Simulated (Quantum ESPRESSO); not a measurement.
# Angle-resolved view of bilayer P, part 5 of 11

Wanted: the bands by layer, the work function or ionisation potential, and valence spectra of bilayer P.

Quantum ESPRESSO 7.5; DFT, PBE, plane waves, ultrasoft GBRV pseudopotentials, scalar-relativistic.

So far, gap on the k-mesh (eV): step 2 (the crystal that the slab is cut from: self-consistent run) 0.164.

## (6) Self-consistent run

The self-consistent run comes first.

The input, scf.in:

```
&control
  calculation = 'scf'
  prefix = 'pes'
  outdir = './tmp'
  pseudo_dir = './pp'
  tprnfor = .true.
/
&system
  ibrav = 0
  nat = 8
  ntyp = 1
  ecutwfc = 40.0
  ecutrho = 200.0
  occupations = 'smearing'
  nbnd = 30
  smearing = 'fd'
  degauss = 0.00147
/
&electrons
  conv_thr = 8e-09
  mixing_beta = 0.3
  electron_maxstep = 120
  mixing_mode = 'local-TF'
/
ATOMIC_SPECIES
P 30.9738 p_pbe_v1.5.uspp.F.UPF
CELL_PARAMETERS angstrom
 4.379300180 0.000000000 0.000000000
 0.000000000 3.316400230 0.000000000
 0.000000000 0.000000000 22.372767320
ATOMIC_POSITIONS crystal
P 0.419311840 0.500000000 0.664745790
P 0.080688160 0.000000000 0.664745790
P 0.920000810 0.000000000 0.569292680
P 0.579999190 0.500000000 0.569292680
P 0.420000810 0.000000000 0.430707320
P 0.079999190 0.500000000 0.430707320
P 0.919311840 0.500000000 0.335254210
P 0.580688160 0.000000000 0.335254210
K_POINTS automatic
6 8 1 0 0 0
```

Launch:

```
$ OMP_NUM_THREADS=1 mpirun -n 8 pw.x -nk 4 -in scf.in > scf.out
```

The program printed:

```text
[banner, memory and clock lines left out]
Program PWSCF v.7.5 starts

          URL

     Message from routine setup:
     using ibrav=0 with symmetry is DISCOURAGED, use correct ibrav instead

     bravais-lattice index     =            0
     lattice parameter (alat)  =       8.2757  a.u.
     unit-cell volume          =    2192.7441 (a.u.)^3
     number of atoms/cell      =            8
     number of atomic types    =            1
     number of electrons       =        40.00
     number of Kohn-Sham states=           30
     kinetic-energy cutoff     =      40.0000  Ry
     charge density cutoff     =     200.0000  Ry
     scf convergence threshold =      8.0E-09
     mixing beta               =       0.3000
     number of iterations used =            8  local-TF  mixing
     Exchange-correlation=  SLA  PW   PBX  PBC
                           (   1   4   3   4   0   0   0)

     celldm(1)=   8.275678  celldm(2)=   0.000000  celldm(3)=   0.000000
     celldm(4)=   0.000000  celldm(5)=   0.000000  celldm(6)=   0.000000

     crystal axes: (cart. coord. in units of alat)
               a(1) = (   1.000000   0.000000   0.000000 )
               a(2) = (   0.000000   0.757290   0.000000 )
               a(3) = (   0.000000   0.000000   5.108754 )

     reciprocal axes: (cart. coord. in units 2 pi/alat)
               b(1) = (  1.000000  0.000000  0.000000 )
               b(2) = (  0.000000  1.320498  0.000000 )
               b(3) = (  0.000000  0.000000  0.195742 )

     PseudoPot. # 1 for P  read from file:
     ./pp/p_pbe_v1.5.uspp.F.UPF
     Pseudo is Ultrasoft + core correction, Zval =  5.0
     Generated by new atomic code, or converted to UPF format
     Using radial grid of  903 points,  6 beta functions with:
                l(1) =   0
                l(2) =   0
                l(3) =   1
                l(4) =   1
                l(5) =   2
                l(6) =   2
     Q(r) pseudized with  8 coefficients,  rinner =    1.300   1.300   1.300
                                                       1.300   1.300

     atomic species   valence    mass     pseudopotential
     P                 5.00    30.97380     P ( 1.00)

      8 Sym. Ops., with inversion, found ( 6 have fractional translation)

   Cartesian axes

     site n.     atom                  positions (alat units)
         1        P      tau(   1) = (   0.4193118   0.3786450   3.3960227  )
         2        P      tau(   2) = (   0.0806882   0.0000000   3.3960227  )
         3        P      tau(   3) = (   0.9200008   0.0000000   2.9083763  )
         4        P      tau(   4) = (   0.5799992   0.3786450   2.9083763  )
         5        P      tau(   5) = (   0.4200008   0.0000000   2.2003777  )
         6        P      tau(   6) = (   0.0799992   0.3786450   2.2003777  )
         7        P      tau(   7) = (   0.9193118   0.3786450   1.7127313  )
         8        P      tau(   8) = (   0.5806882   0.0000000   1.7127313  )

     number of k points=    20  Fermi-Dirac smearing, width (Ry)=  0.0015
                       cart. coord. in units 2pi/alat
        k(    1) = (   0.0000000   0.0000000   0.0000000), wk =   0.0416667
        k(    2) = (   0.0000000   0.1650623   0.0000000), wk =   0.0833333
        k(    3) = (   0.0000000   0.3301245   0.0000000), wk =   0.0833333
        k(    4) = (   0.0000000   0.4951868   0.0000000), wk =   0.0833333
        k(    5) = (   0.0000000  -0.6602490   0.0000000), wk =   0.0416667
        k(    6) = (   0.1666667   0.0000000   0.0000000), wk =   0.0833333
        k(    7) = (   0.1666667   0.1650623   0.0000000), wk =   0.1666667
        k(    8) = (   0.1666667   0.3301245   0.0000000), wk =   0.1666667
        k(    9) = (   0.1666667   0.4951868   0.0000000), wk =   0.1666667
        k(   10) = (   0.1666667  -0.6602490   0.0000000), wk =   0.0833333
        k(   11) = (   0.3333333   0.0000000   0.0000000), wk =   0.0833333
        k(   12) = (   0.3333333   0.1650623   0.0000000), wk =   0.1666667
        k(   13) = (   0.3333333   0.3301245   0.0000000), wk =   0.1666667
        k(   14) = (   0.3333333   0.4951868   0.0000000), wk =   0.1666667
        k(   15) = (   0.3333333  -0.6602490   0.0000000), wk =   0.0833333
        k(   16) = (  -0.5000000   0.0000000   0.0000000), wk =   0.0416667
        k(   17) = (  -0.5000000   0.1650623   0.0000000), wk =   0.0833333
        k(   18) = (  -0.5000000   0.3301245   0.0000000), wk =   0.0833333
        k(   19) = (  -0.5000000   0.4951868   0.0000000), wk =   0.0833333
        k(   20) = (  -0.5000000  -0.6602490   0.0000000), wk =   0.0416667

     Dense  grid:   104675 G-vectors     FFT dimensions: (  40,  30, 192)

     Smooth grid:    75031 G-vectors     FFT dimensions: (  36,  30, 180)

     Initial potential from superposition of free atoms

     starting charge      39.9987, renormalised to      40.0000

     negative rho (up, down):  1.137E-04 0.000E+00
     Starting wfcs are   32 randomized atomic wfcs

     per-process dynamical memory:    49.0 Mb

     Self-consistent Calculation

     iteration #  1     ecut=    40.00 Ry     beta= 0.30
     Davidson diagonalization with overlap
     ethr =  1.00E-02,  avg # of iterations =  3.4

     Threshold (ethr) on eigenvalues was too large:
     Diagonalizing with lowered threshold

     Davidson diagonalization with overlap
     ethr =  2.85E-04,  avg # of iterations =  4.1

     negative rho (up, down):  3.420E-06 0.000E+00

     total energy              =    -124.14092792 Ry
     estimated scf accuracy    <       0.11792850 Ry

     iteration #  2     ecut=    40.00 Ry     beta= 0.30
     Davidson diagonalization with overlap
     ethr =  2.95E-04,  avg # of iterations =  1.0

     total energy              =    -124.12518695 Ry
     estimated scf accuracy    <       0.07441532 Ry

     iteration #  3     ecut=    40.00 Ry     beta= 0.30
     Davidson diagonalization with overlap
     ethr =  1.86E-04,  avg # of iterations =  1.0

     total energy              =    -124.12809188 Ry
     estimated scf accuracy    <       0.00314503 Ry

     iteration #  4     ecut=    40.00 Ry     beta= 0.30
     Davidson diagonalization with overlap
     ethr =  7.86E-06,  avg # of iterations =  7.7

     total energy              =    -124.12812154 Ry
     estimated scf accuracy    <       0.00223877 Ry

     iteration #  5     ecut=    40.00 Ry     beta= 0.30
     Davidson diagonalization with overlap
     ethr =  5.60E-06,  avg # of iterations =  2.2

     total energy              =    -124.12808450 Ry
     estimated scf accuracy    <       0.00083677 Ry

[...]
negative rho (up, down):  8.438E-05 0.000E+00

     total energy              =    -124.12837474 Ry
     estimated scf accuracy    <       0.00007202 Ry

     iteration #  9     ecut=    40.00 Ry     beta= 0.30
     Davidson diagonalization with overlap
     ethr =  1.80E-07,  avg # of iterations =  3.4

     negative rho (up, down):  5.627E-04 0.000E+00

     total energy              =    -124.12841753 Ry
     estimated scf accuracy    <       0.00001368 Ry

     iteration # 10     ecut=    40.00 Ry     beta= 0.30
     Davidson diagonalization with overlap
     ethr =  3.42E-08,  avg # of iterations =  4.7

     negative rho (up, down):  2.433E-04 0.000E+00

     total energy              =    -124.12843035 Ry
     estimated scf accuracy    <       0.00000366 Ry

     iteration # 11     ecut=    40.00 Ry     beta= 0.30
     Davidson diagonalization with overlap
     ethr =  9.14E-09,  avg # of iterations =  2.9

     negative rho (up, down):  2.904E-04 0.000E+00

     total energy              =    -124.12843070 Ry
     estimated scf accuracy    <       0.00000029 Ry

     iteration # 12     ecut=    40.00 Ry     beta= 0.30
     Davidson diagonalization with overlap
     ethr =  7.13E-10,  avg # of iterations =  4.2

     negative rho (up, down):  3.034E-04 0.000E+00

     total energy              =    -124.12843110 Ry
     estimated scf accuracy    <       0.00000009 Ry

     iteration # 13     ecut=    40.00 Ry     beta= 0.30
     Davidson diagonalization with overlap
     ethr =  2.26E-10,  avg # of iterations =  2.5

     negative rho (up, down):  3.134E-04 0.000E+00

     total energy              =    -124.12843110 Ry
     estimated scf accuracy    <       0.00000004 Ry

     iteration # 14     ecut=    40.00 Ry     beta= 0.30
     Davidson diagonalization with overlap
     ethr =  9.07E-11,  avg # of iterations =  2.5

     negative rho (up, down):  3.132E-04 0.000E+00

     End of self-consistent calculation

          k = 0.0000 0.0000 0.0000 (  9433 PWs)   bands (ev):

   -14.5434 -14.4222 -11.9843 -11.6950  -8.2840  -8.2148  -5.4722  -4.9120
    -4.1450  -4.0298  -3.7630  -3.6148  -2.9259  -2.8326  -1.4768  -1.2337
    -1.0786  -0.9764   0.2850   1.1080   1.3605   1.9505   2.0317   2.2580
     3.2466   3.4189   4.1016   4.2039   4.9845   5.0681

          k = 0.0000 0.1651 0.0000 (  9377 PWs)   bands (ev):

   -14.3581 -14.2379 -11.7917 -11.5033  -8.4194  -8.3724  -5.3167  -4.7689
    -4.2387  -4.0476  -3.9797  -3.6958  -3.6329  -3.6072  -1.9391  -1.8742
    -1.3843  -0.8767   0.3143   0.9364   1.5257   2.0903   3.1658   3.3286
     3.4327   3.6148   4.4569   4.5443   5.1847   5.2712

          k = 0.0000 0.3301 0.0000 (  9397 PWs)   bands (ev):

   -13.8076 -13.6905 -11.2165 -10.9312  -9.0647  -9.0472  -5.5411  -5.3920
    -4.8779  -4.5233  -4.4987  -4.3784  -3.5021  -3.1651  -2.4127  -2.0387
    -1.2524  -0.7535   0.0696   0.2462   1.7266   1.8336   2.2413   2.7255
     3.7404   3.9987   4.1045   4.5159   5.0588   5.4305

          k = 0.0000 0.4952 0.0000 (  9364 PWs)   bands (ev):

   -12.9109 -12.8000 -10.3311 -10.2673 -10.2585  -9.9881  -7.3456  -7.1042
    -4.4800  -4.4719  -4.3017  -3.9398  -2.7938  -2.5462  -2.1278  -1.8169
    -1.4855  -1.1040  -0.7940  -0.5655   1.6022   1.6813   2.3316   2.5577
     2.6374   2.6854   3.3774   3.4900   3.7051   3.9447

          k = 0.0000-0.6602 0.0000 (  9356 PWs)   bands (ev):

   -11.7136 -11.7136 -11.6149 -11.6149  -8.9629  -8.9629  -8.6952  -8.6952
    -4.1103  -4.1103  -3.9993  -3.9993  -2.0823  -2.0823  -2.0483  -2.0483
    -1.5502  -1.5502  -1.1986  -1.1986   1.9939   1.9939   1.9940   1.9940
     2.4790   2.4790   2.5813   2.5813   4.1729   4.1729

          k = 0.1667 0.0000 0.0000 (  9397 PWs)   bands (ev):

   -14.3859 -14.2691 -12.0906 -11.8827  -8.5037  -8.4321  -5.8323  -5.7430
[...]
2.9886   3.0763   3.9032   3.9306   5.2727   5.3196

          k = 0.1667 0.1651 0.0000 (  9396 PWs)   bands (ev):

[...]
3.5910   3.6799   4.4024   4.4826   4.8715   5.1458

          k = 0.1667 0.3301 0.0000 (  9358 PWs)   bands (ev):

[...]
3.3918   3.4918   4.5952   4.7639   5.4789   5.6027

          k = 0.1667 0.4952 0.0000 (  9356 PWs)   bands (ev):

[...]
3.1071   3.2297   3.2795   3.5266   4.9448   5.0750

          k = 0.1667-0.6602 0.0000 (  9360 PWs)   bands (ev):

[...]
3.5898   3.5898   3.7378   3.7378   4.2483   4.2487

          k = 0.3333 0.0000 0.0000 (  9360 PWs)   bands (ev):

[...]
3.2301   3.6534   3.7555   3.9395   4.7166   4.9664

          k = 0.3333 0.1651 0.0000 (  9352 PWs)   bands (ev):

[...]
3.7222   3.9131   3.9392   4.1553   4.4539   4.8034

          k = 0.3333 0.3301 0.0000 (  9360 PWs)   bands (ev):

[...]
4.0236   4.1148   4.7166   5.2513   5.7187   5.8166

          k = 0.3333 0.4952 0.0000 (  9353 PWs)   bands (ev):

[...]
3.9736   4.1954   4.3970   4.5969   5.1728   5.5327

          k = 0.3333-0.6602 0.0000 (  9386 PWs)   bands (ev):

[...]
3.7223   3.7223   4.1087   4.1087   5.6992   5.6994

          k =-0.5000 0.0000 0.0000 (  9352 PWs)   bands (ev):

[...]
3.8981   3.8981   4.0320   4.0320   4.1198   4.1198

          k =-0.5000 0.1651 0.0000 (  9356 PWs)   bands (ev):

[...]
3.6860   3.6860   4.4390   4.4390   4.7799   4.7799

          k =-0.5000 0.3301 0.0000 (  9330 PWs)   bands (ev):

[...]
-4.9639  -4.9639  -4.7537  -4.7537  -2.6687  -2.6687  -1.9397  -1.9397
    -1.0502  -1.0502  -0.5157  -0.5157   3.2769   3.2769   3.7835   3.7835
     4.2630   4.2630   4.7673   4.7673   6.0499   6.0501

          k =-0.5000 0.4952 0.0000 (  9376 PWs)   bands (ev):

   -11.7801 -11.7801 -11.7297 -11.7297  -8.5340  -8.5340  -8.4238  -8.4238
    -5.3320  -5.3320  -4.9657  -4.9657  -3.3093  -3.3093  -2.9024  -2.9024
    -1.2561  -1.2561  -0.5853  -0.5853   3.1246   3.1246   3.8858   3.8858
     4.5335   4.5335   4.5702   4.5702   6.0678   6.0678

          k =-0.5000-0.6602 0.0000 (  9372 PWs)   bands (ev):

   -11.2112 -11.2112 -11.2112 -11.2112  -9.1437  -9.1437  -9.1437  -9.1437
    -4.5182  -4.5182  -4.5182  -4.5182  -4.1131  -4.1131  -4.1131  -4.1131
    -0.7585  -0.7585  -0.7585  -0.7585   3.1267   3.1267   3.1267   3.1267
     5.1344   5.1344   5.1344   5.1344   6.2463   6.2463

     the Fermi energy is     1.2343 ev

!    total energy              =    -124.12843114 Ry
     estimated scf accuracy    <          2.9E-09 Ry
     smearing contrib. (-TS)   =      -0.00000163 Ry
     internal energy E=F+TS    =    -124.12842951 Ry

     The total energy is F=E-TS. E is the sum of the following terms:
     one-electron contribution =    -822.36635921 Ry
     hartree contribution      =     421.50004159 Ry
     xc contribution           =     -47.26537172 Ry
     ewald contribution        =     324.00325982 Ry

     convergence has been achieved in  14 iterations

     negative rho (up, down):  3.132E-04 0.000E+00

     Forces acting on atoms (cartesian axes, Ry/au):

     atom    1 type  1   force =     0.00032849   -0.00000000    0.00279468
     atom    2 type  1   force =    -0.00032849    0.00000000    0.00279468
     atom    3 type  1   force =    -0.00027536   -0.00000000    0.00011118
     atom    4 type  1   force =     0.00027536    0.00000000    0.00011118
     atom    5 type  1   force =    -0.00027536    0.00000000   -0.00011118
     atom    6 type  1   force =     0.00027536   -0.00000000   -0.00011118
     atom    7 type  1   force =     0.00032849   -0.00000000   -0.00279468
     atom    8 type  1   force =    -0.00032849    0.00000000   -0.00279468

     Total force =     0.005659     Total SCF correction =     0.000132

     XML data file, charge density, pseudopotentials, collected wavefunctions

                                        0.00s GPU  (     361 calls)
```

Elapsed: 54 s, on 8 MPI ranks of Arm Neoverse N1, shared host.

This step gave:

```yaml
free_energy: -1688.8533 eV
fermi_energy: 1.234 eV
gap_on_the_k_mesh: 0.2525 eV
```

## (7) Planar potential and vacuum level

pp.x writes the bare plus Hartree potential and average.x takes its planar mean, whose flat part in the vacuum is the vacuum level.

The input, pp.in:

```
&inputpp
  prefix = 'pes'
  outdir = './tmp'
  filplot = 'v.dat'
  plot_num = 11
/
```

The input, average.in:

```
1
v.dat
1.0
400
3
3.779
```

Launch:

```
$ OMP_NUM_THREADS=1 pp.x -in pp.in > pp.out
$ OMP_NUM_THREADS=1 average.x < average.in > average.out
```

The program printed:

```text
[banner, memory and clock lines left out]
Program POST-PROC v.7.5 starts

          URL

     ./tmp/pes.save/

     IMPORTANT: XC functional enforced from input :
     Exchange-correlation= PBE
                           (   1   4   3   4   0   0   0)
     Any further DFT definition will be discarded
     Please, verify this is what you really want

     G-vector sticks info

     negative rho (up, down):  3.132E-04 0.000E+00

     Calling punch_plot, plot_num =  11
     Writing data to file  v.dat
     Message from routine chdens:
     namelist plot not found or invalid, exiting
```

Elapsed: 2.4 s, on 1 MPI rank.

This step gave:

```
ionisation potential, upper face                                    : 4.520 eV
upper vacuum level less the lowest empty level (Kohn–Sham affinity) : 4.268 eV
ionisation potential, lower face                                    : 4.520 eV
```

The planar mean, electrostatic potential oscillates, so the rows of the table below give means over windows of 1 Å about each position, cut where the curve ends. Its maxima inside the range that stand out by 2 % of the span (Å: eV): 8.6: -0.706, 11.2: 3.37, 13.8: -0.706. Its minima: 7.5: -17.8, 9.6: -17.9, 12.8: -17.9, 14.9: -17.8.

From the valence-band maximum. Table of planar mean, electrostatic potential by z; means over each step:

| z (Å) | planar mean, electrostatic potential (eV) |
| --- | --- |
| 0 | 4.52 |
| 1 | 4.52 |
| 2 | 4.52 |
| 3 | 4.52 |
| 4 | 4.52 |
| 5 | 4.47 |
| 6 | 3.55 |
| 7 | -8.13 |
| 8 | -9.09 |
| 9 | -6.81 |
| 10 | -10.7 |
| 11 | 2.59 |
| 12 | -3.73 |
| 13 | -12.7 |
| 14 | -3.66 |
| 15 | -13.7 |
| 16 | 1.61 |
| 17 | 4.37 |
| 18 | 4.51 |
| 19 | 4.52 |
| 20 | 4.52 |
| 21 | 4.52 |
| 22 | 4.52 |

(Continued in part 6 of 11.)

[Logs are printed without paths, hosts, clocks, repeated set-up lines and the standing remarks that a program may print on its own settings, such as how far it seeks lower states.]

[Hosts, paths, dates, database ids (printed as entryN), source tags and the programs' standing remarks are cut or masked in the printed files.]

[Maps of the electrostatic potential energy from the unnamed code leave out the sawtooth potential of an applied field or a dipole correction, so their vacuum need not be flat; work functions include it.]
